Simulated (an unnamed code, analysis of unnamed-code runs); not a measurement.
# A defect in a sheet: V_Cl in monolayer CdCl2

Question: what does V_Cl cost in monolayer CdCl2, which spin state does it take, and where do its states lie against the vacuum level? Model: a cell of 27 host atoms with 1 Cl taken out, with vacuum above and below.

Calculated with the unnamed code; plane-wave PAW DFT, PBE; supercells relaxed in a periodic cell with vacuum, the primitive cell and the final single points with the Coulomb interaction cut along the normal.

The database entry behind the starting cell has ideal inner coordinates that were not refined, so it need not match the best structure at ambient conditions.

**1. The structure**

The cell holds 26 atoms: 9 Cd and 17 Cl. Its edges and angles: a = 11.719 Å, b = 11.719 Å, c = 33.000 Å, α = 90.0°, β = 90.0°, γ = 120.0°. It derives from CdCl2 (CdCl2 monolayer (from R-3m)), repeated 3×3×1. Vacuum lies along c. Nearest the centre at fractional (0.444, 0.556, 0.543): Cd15 at 2.67 Å, Cd4 at 2.67 Å, Cd13 at 2.67 Å, Cl8 at 3.65 Å, Cl16 at 3.65 Å, Cl5 at 3.65 Å, Cl17 at 3.91 Å, Cl6 at 3.91 Å.

Coordinates:

```xyz
26
Lattice="11.7192 0.0000 0.0000 -5.8596 10.1491 0.0000 0.0000 0.0000 33.0000" Properties=species:S:1:pos:R:3
Cd    1.9532    1.1277   16.5000
Cl    3.9064    0.0000   15.0646
Cl    0.0000    2.2554   17.9354
Cd    0.0000    4.5107   16.5000
Cl    1.9532    3.3830   15.0646
Cl   -1.9532    5.6384   17.9354
Cd   -1.9532    7.8938   16.5000
Cl    0.0000    6.7661   15.0646
Cl   -3.9064    9.0215   17.9354
Cd    5.8596    1.1277   16.5000
Cl    7.8128    0.0000   15.0646
Cl    3.9064    2.2554   17.9354
Cd    3.9064    4.5107   16.5000
Cl    5.8596    3.3830   15.0646
Cd    1.9532    7.8938   16.5000
Cl    3.9064    6.7661   15.0646
Cl    0.0000    9.0215   17.9354
Cd    9.7660    1.1277   16.5000
Cl   11.7192    0.0000   15.0646
Cl    7.8128    2.2554   17.9354
Cd    7.8128    4.5107   16.5000
Cl    9.7660    3.3830   15.0646
Cl    5.8596    5.6384   17.9354
Cd    5.8596    7.8938   16.5000
Cl    7.8128    6.7661   15.0646
Cl    3.9064    9.0215   17.9354
```

The cell's shortest repeat is 11.7 Å.

**2. The perfect sheet**

One layer is cut from the bulk crystal and relaxed, atoms and in-plane cell, with the Coulomb interaction cut along the normal so that the layer doesn't feel its images.

cell/input.yaml

```yaml
crystal:
  lattice:
    - [3.85, 0.0, 0.0]
    - [-1.925, 3.334198, 0.0]
    - [0.0, 0.0, 26.91]
  atoms:
    - { symbol: Cd, position: [0.6666667, 0.3333333, 0.5] }
    - { symbol: Cl, position: [1.0, 0.0, 0.4459309] }
    - { symbol: Cl, position: [0.3333333, 0.6666667, 0.5540691] }
  periodic: [true, true, false]
basis:
  ecutwfc: 420
  xc_grid: 2
hamiltonian:
  xc: pbe
kpoints:
  mp_grid: { grid: [10, 10, 1] }
scf:
  occupations: { method: fermi_dirac, width: 0.02 }
  max_iter: 80
relax:
  f_tol: 0.005
  max_steps: 60
  cell: {}
output:
  forces: true
checkpoint:
  write: "../cell.run"
  compress: false
  write_wavefunctions: false
  write_every: 100000
```

Run with:

```console
$ dft run input.yaml --threads 4 --pin off --max-ram 15073MiB --backend cpu --events-out ev --progress --plain --runs-dir out
```

Numbers of over 12 decimals in the logs are rounded to 6 here.

The log of the run:

```text
[... repeated set-up lines and file paths are left out, and long positions are rounded to six places ...]
Warning: crystal.periodic: the lattice vector that does not repeat stood 0.000° off the slab's normal, 26.910 Å along it as the deck builds it. [...]
crystal.periodic: the lattice vector that does not repeat stood 0.000° off the slab's normal, 26.910 Å along it as the deck builds it. [...]
Engine: dft, aarch64-unknown-linux-gnu
Pseudopotentials: kind: paw
Pseudopotential: Cd, paw, valence charge 20, recommended cutoff 420 eV (normal), Cd.paw
Pseudopotential: Cl, paw, valence charge 7, recommended cutoff 420 eV (normal), Cl.paw
Functional definition: PBE
  parameter kappa = 0.804
  parameter beta = 0.066725
  exchange = pbe_x(kappa = kappa, mu = beta*pi^2/3)
  correlation = pbe_c(beta = beta)
Crystal: 3 atoms, lattice volume = 380.222 Å³
Basis set: ecut = 420 eV, 7419 PW (Γ), exchange–correlation on 54×54×400 points (8 copies of the dense FFT grid, shifted against one another)
Bands: 21, of which v1, the nominal top of the filled ones, is band 17 counted from 1 (16 counted from 0)
Symmetry: 12 space group operations
Space group: P-3m1 (ITA 164), of the structure as read, at distance tolerance 7.2e-5 Å
k-points: 14 of 100
Non-local potential: Cd, projectors of the file, l = 0: 3, l = 1: 2, l = 2: 2, l = 3: 1
Non-local potential: Cl, projectors of the file, l = 0: 2, l = 1: 2, l = 2: 2
PAW form: soft (Blöchl's): semilocal exchange-correlation on the pseudo side does not see the compensation charge
PAW one-centre angular grid: Cd, 590 points (default); XC on 64 Gauss nodes
PAW one-centre angular grid: Cl, 110 points (default); XC on 64 Gauss nodes
Initial density: superposition of atomic densities (neutral atoms: chi_scale 0, normalization atom), corrected by the library's trained network
Initial wavefunctions: pseudopotential atomic-orbital guess
Functional: x = pbe(κ = 0.804, μ = 0.219515), c = pbe(β = 0.066725)
SCF iter   1: F=—  HF=-10416.754445 eV  |F-HF|=—  |Δ(HF+E_count)|=         —  Δρ=3.02e-4  dr2=2.37e-4  ethr=1.77e-3  ⟨swp⟩=16.1  Hψ=2468  notcnv=0
preconditioner: auto → none  [insulator: Δε(μ)=3.956 eV  Ē_g=12.452 eV  σ=0.020 eV  W_gap=1.00  n_scr=16 (ndim 8)  ℏωp=9.7 eV  f_vac=0.788  D(μ)=0.00/eV (n_scr^D=0)  ε∞_Penn≈1.6]
SCF iter   2: F=—  HF=-10416.756107 eV  |F-HF|=—  |Δ(HF+E_count)|=   1.66e-3  Δρ=2.01e-4  dr2=1.05e-4  ethr=6.98e-7  ⟨swp⟩=4.9  Hψ=1272  notcnv=0
SCF iter   3: F=—  HF=-10416.756207 eV  |F-HF|=—  |Δ(HF+E_count)|=   1.00e-4  Δρ=7.82e-5  dr2=2.86e-5  ethr=3.08e-7  ⟨swp⟩=3.4  Hψ=687  notcnv=0
SCF iter   4: F=—  HF=-10416.756201 eV  |F-HF|=—  |Δ(HF+E_count)|=   5.63e-6  Δρ=3.01e-5  dr2=4.12e-6  ethr=8.40e-8  ⟨swp⟩=3.6  Hψ=620  notcnv=0
SCF iter   5: F=—  HF=-10416.756211 eV  |F-HF|=—  |Δ(HF+E_count)|=   9.81e-6  Δρ=7.44e-6  dr2=5.08e-7  ethr=1.21e-8  ⟨swp⟩=3.4  Hψ=639  notcnv=0
SCF iter   6: F=-10416.756212 eV  HF=-10416.756212 eV  |F-HF|=5.73e-8  |Δ(HF+E_count)|=   6.26e-7  Δρ=3.35e-6  dr2=9.52e-8  ethr=2.94e-10  ⟨swp⟩=4.8  Hψ=1498  notcnv=0
SCF 1 converged in 6 iterations: F = -10416.756212 eV  dr2 = 9.52e-8
[...]
relax step   1: F+E_penalty+E_count = -10416.75621165 eV  Δ(F+E_penalty+E_count) = +0.000e0 eV  max|allowed force component| = 5.502e-2 eV/Å  Δτ_max = 0.0000 Å  P = +0.703 N/m  Ω = 380.222 Å³  fix = [c, alpha, beta]  reactions: c +0.000 N/m  (6 SCF iters, dr2 threshold 1.00e-7 eV, accepted)
[...]
relax step   2: F+E_penalty+E_count = -10416.76107348 eV  Δ(F+E_penalty+E_count) = -4.862e-3 eV  max|allowed force component| = 2.821e-2 eV/Å  Δτ_max = 0.0013 Å  P = +0.225 N/m  Ω = 385.366 Å³  energy of the carried Pulay correction = -1.670e-4 eV  fix = [c, alpha, beta]  reactions: c +0.000 N/m  (5 SCF iters, dr2 threshold 3.00e-7 eV, accepted)
[...]
relax step   5: F+E_penalty+E_count = -10416.76317208 eV  Δ(F+E_penalty+E_count) = -3.534e-4 eV  max|allowed force component| = 6.107e-4 eV/Å  Δτ_max = 0.0000 Å  P = -0.010 N/m  Ω = 391.445 Å³  fix = [c, alpha, beta]  reactions: c -0.000 N/m  stress off target by 1.01e-2 N/m on what of the cell is left free  SCF on the basis re-selected at this cell (its energy is not comparable with the rows above)  (6 SCF iters)
basis re-selected at this cell: Δ(F+E_penalty+E_count) = -3.534e-4 eV, ΔP = -0.002 N/m vs the last step (what re-selecting the basis moved, of the pressure what is left beyond the Pulay correction that the steps carried, after the strain that the cell walked [...]
SCF converged after 6 iterations
Free energy (F): -10416.763172 eV
Harris-Foulkes:  -10416.763172 eV  (|F-HF|=6.85e-9)
Internal energy: -10416.763172 eV  (E = F + TS)
E sigma→0 (E₀):  -10416.763172 eV
Fermi energy:    -6.072374 eV
--- Per-component energies (eV) ---
  E_band       = -966.616792
  E_kinetic    = 825.479337
  E_local      = -53256.560831  (includes V_loc(G=0)·N_el)
  E_nonlocal   = 92.459665
  E_hartree    = 26186.259883
  E_xc         = -389.508375
  E_vxc        = -463.668923  (∫ρ·V_xc dr)
  E_paw        = -5403.686846  (= ΣΔE_a)
  E_vpaw       = -536.845789  (= ΣTr[D̂ρ^β])
  E_aug_tail   = 0.000192  (compensation charges beyond the density's cutoff)
  E_ewald      = 21528.793803
  E_smearing   = -0.000000  (= −TS)
  E_closure    = 0.000000  (closes the sum)
  Σ components = -10416.763172   (vs F -10416.763172, Δ=0.00e0)
--- Forces (eV/Å), atoms counted from 1 ---
  atom   1  Cd     0.00000000    -0.00000000     0.00000000
  atom   2  Cl     0.00000000     0.00000000    -0.00061074
  atom   3  Cl     0.00000000    -0.00000000     0.00061074
  max |Σ_I F_I| component: 2.78e-17 eV/Å
--- 2D stress c σ (N/m, compression-positive) ---
       -0.010067      -0.000000      -0.000000
        0.000000      -0.010067      -0.000000
       -0.000000      -0.000000      -0.000000
  P = ½ c Tr σ = -0.0101 N/m
--- Relaxed structure (4 steps of the walk, 4 accepted, 1 SCFs on fresh bases) ---
  F+E_penalty+E_count = -10416.76317208 eV   max|allowed force component| = 6.107e-4 eV/Å   (the final SCF, on the basis selected at the relaxed cell)
  cell:  # Å, volume = 391.4448 Å³
    - [3.906407, 0, 0]
    - [-1.953203, 3.383047, 0]
    - [0, 0, 29.619997924]
  atoms:
    - { symbol: Cd, position: [0.666667, 0.333333, 0.454254] }
    - { symbol: Cl, position: [1.000000, 0, 0.405792] }
    - { symbol: Cl, position: [0.333333, 0.666667, 0.502716] }
```

Elapsed: 9.4 s, on 4 threads of Arm Neoverse V2, shared host; peak memory 0.64 GiB; 33 s of CPU time.

The in-plane vectors went from 3.850 and 3.850 Å, as in the bulk, to 3.906 and 3.906 Å; the layer is 2.87 Å thick between its outer atoms.

**3. Does the sheet stay flat and symmetric?**

The defect-free supercell is relaxed from atoms displaced by 0.08 Å at random. A buckling or a charge-density wave of the sheet itself would otherwise be counted to the defect.

pristine.relax/input.yaml

```yaml
crystal:
  lattice:
    - [11.7192202679, 0.0, 0.0]
    - [-5.859610134, 10.1491424646, 0.0]
    - [0.0, 0.0, 15.0]
  atoms:
    - { symbol: Cd, position: [0.2222222222, 0.1111111111, 0.5] }
    - { symbol: Cl, position: [0.3333333333, 0.0, 0.4043039992] }
    - { symbol: Cl, position: [0.1111111111, 0.2222222222, 0.5956960008] }
    - { symbol: Cd, position: [0.2222222222, 0.4444444444, 0.5] }
[... 17 atom lines left out ...]
    - { symbol: Cd, position: [0.8888888889, 0.4444444444, 0.5] }
    - { symbol: Cl, position: [1.0, 0.3333333333, 0.4043039992] }
    - { symbol: Cl, position: [0.7777777778, 0.5555555556, 0.5956960008] }
    - { symbol: Cd, position: [0.8888888889, 0.7777777778, 0.5] }
    - { symbol: Cl, position: [1.0, 0.6666666667, 0.4043039992] }
    - { symbol: Cl, position: [0.7777777778, 0.8888888889, 0.5956960008] }
basis:
  ecutwfc: 420
  xc_grid: 2
hamiltonian:
  xc: pbe
kpoints:
  mp_grid: { grid: [1, 1, 1] }
scf:
  occupations: { method: fermi_dirac, width: 0.01 }
  max_iter: 80
output:
  forces: true
relax:
  f_tol: 0.015
  max_steps: 100
  random_displacement: { amplitude: 0.08, seed: 5891 }
```

The log of the run:

```text
[...]
Crystal: 27 atoms, lattice volume = 1784.101 Å³
Basis set: ecut = 420 eV, 34857 PW (Γ), exchange–correlation on 160×160×216 points (8 copies of the dense FFT grid, shifted against one another)
Bands: 184, of which v1, the nominal top of the filled ones, is band 153 counted from 1 (152 counted from 0)
Symmetry: 1 space group operations
k-points: 1
[...]
SCF iter   1: F=—  HF=-93750.106017 eV  |F-HF|=—  |Δ(HF+E_count)|=         —  Δρ=3.71e-4  dr2=3.44e-3  ethr=1.77e-3  ⟨swp⟩=8.0  Hψ=786  notcnv=0  defer=15
[...]
SCF iter   6: F=-93750.114393 eV  HF=-93750.114393 eV  |F-HF|=1.23e-7  |Δ(HF+E_count)|=   4.57e-7  Δρ=1.83e-6  dr2=5.66e-8  ethr=2.45e-10  ⟨swp⟩=2.0  Hψ=616  notcnv=0
SCF 1 converged in 6 iterations: F = -93750.114393 eV  dr2 = 5.66e-8
[...]
- { symbol: Cd, position: [0.222577, 0.444023, 0.500709] }
    - { symbol: Cl, position: [0.333029, 0.332852, 0.404301] }
    - { symbol: Cl, position: [0.110603, 0.554162, 0.596013] }
    - { symbol: Cd, position: [0.222113, 0.776999, 0.500782] }
    - { symbol: Cl, position: [0.333371, 0.666406, 0.404959] }
    - { symbol: Cl, position: [0.111298, 0.888156, 0.596257] }
    - { symbol: Cd, position: [0.555004, 0.109959, 0.499166] }
    - { symbol: Cl, position: [0.666643, -0.001308, 0.404499] }
    - { symbol: Cl, position: [0.445074, 0.222119, 0.595420] }
    - { symbol: Cd, position: [0.555643, 0.443804, 0.499119] }
[...]
- { symbol: Cd, position: [0.555598, 0.777057, 0.500642] }
[...]
- { symbol: Cd, position: [0.888815, 0.109675, 0.500619] }
[...]
- { symbol: Cd, position: [0.888747, 0.442569, 0.499505] }
    - { symbol: Cl, position: [1.000283, 0.331541, 0.404586] }
    - { symbol: Cl, position: [0.777495, 0.553774, 0.595430] }
    - { symbol: Cd, position: [0.888613, 0.776379, 0.500904] }
    - { symbol: Cl, position: [1.000055, 0.665563, 0.404997] }
    - { symbol: Cl, position: [0.777438, 0.887618, 0.596512] }
[key lines of the parts left out:]
SCF converged after 2 iterations
Free energy (F): -93750.528015 eV
Fermi energy:    -1.643984 eV
```

Wall time 19 s (4 threads); peak memory 1.4 GiB.

At the zone centre alone the symmetric supercell lies within 13 meV an atom of the primitive cell's dense mesh.

It returns to the energy of the symmetric cell, so the symmetric sheet is kept as the host.

**4. Band edges against the vacuum level**

With the interaction cut along the normal, the potential far from the sheet is the zero of energy, so band edges and defect states of different cells share one scale, as long as a cell has no dipole along the normal.

host/input.yaml

```yaml
crystal:
  lattice:
    - [3.906406756, 0.0, 0.0]
    - [-1.953203378, 3.3830474882, 0.0]
    - [0.0, 0.0, 33.0]
  atoms:
    - { symbol: Cd, position: [0.6666666667, 0.3333333333, 0.5] }
    - { symbol: Cl, position: [1.0, 0.0, 0.4565018178] }
    - { symbol: Cl, position: [0.3333333333, 0.6666666667, 0.5434981822] }
  periodic: [true, true, false]
basis:
  ecutwfc: 420
  xc_grid: 2
hamiltonian:
  xc: pbe
kpoints:
  mp_grid: { grid: [3, 3, 1] }
  band_path: { path: [VBM, CBM], npoints: 1 }
scf:
  occupations: { method: fixed }
  max_iter: 80
output:
  forces: true
  eigenvalues: true
  write_potential: true
  volumetric_format: npy
```

The log of the run:

```text
[...]
Crystal: 3 atoms, lattice volume = 436.113 Å³
Basis set: ecut = 420 eV, 8631 PW (Γ), exchange–correlation on 54×54×450 points (8 copies of the dense FFT grid, shifted against one another)
Bands: 21, of which v1, the nominal top of the filled ones, is band 17 counted from 1 (16 counted from 0)
Symmetry: 12 space group operations
[...]
k-points: 3 of 9
[...]
SCF iter   1: F=—  HF=-10416.723465 eV  |F-HF|=—  |Δ(HF+E_count)|=         —  Δρ=2.84e-4  dr2=4.20e-4  ethr=1.77e-3  ⟨swp⟩=7.3  Hψ=315  notcnv=0  defer=6
[...]
SCF iter   7: F=-10416.725437 eV  HF=-10416.725437 eV  |F-HF|=4.12e-9  |Δ(HF+E_count)|=   9.09e-8  Δρ=1.20e-6  dr2=5.63e-9  ethr=2.94e-10  ⟨swp⟩=26.0  Hψ=744  notcnv=0
SCF 1 converged in 7 iterations: F = -10416.725437 eV  dr2 = 5.63e-9
[...]
NSCF: frozen V_eff on 7 k-points
[...]
SCF converged after 7 iterations
Free energy (F): -10416.725437 eV
[...]
Internal energy: -10416.725437 eV  (E = F + TS)
E sigma→0 (E₀):  -10416.725437 eV
Fermi energy:    -8.027997 eV
[...]
--- Forces (eV/Å), atoms counted from 1 ---
  atom   1  Cd    -0.00000000     0.00000000     0.00000000
  atom   2  Cl    -0.00000000     0.00000000     0.00037246
  atom   3  Cl     0.00000000    -0.00000000    -0.00037246
  max |Σ_I F_I| component: 3.70e-17 eV/Å
--- Band table (eV) ---
[...]
[... further k-points left out ...]
  ° read free of the cell's end (the report's vacuum.weakly_bound_levels)
```

Elapsed: 2.8 s, on 4 threads; peak memory 0.52 GiB; 9.1 s of CPU time.

Reading the cycles: dr2 is the Hartree energy of the density residual (eV), the measure of convergence; HF is the Harris–Foulkes estimate of the energy, which meets the free energy F at convergence.

The band edges were searched for over the zone, on the density of this mesh. The valence top lies 8.03 eV and the conduction bottom 4.14 eV below the vacuum level: a gap of 3.89 eV.

[end of part 1 of 3]

[Logs are printed without paths, hosts, clocks, repeated set-up lines and the standing remarks that a program may print on its own settings, such as how far it seeks lower states.]

[Hosts, paths, dates, database ids (printed as entryN), source tags and the programs' standing remarks are cut or masked in the printed files.]

[Maps of the electrostatic potential energy from the unnamed code leave out the sawtooth potential of an applied field or a dipole correction, so their vacuum need not be flat.]
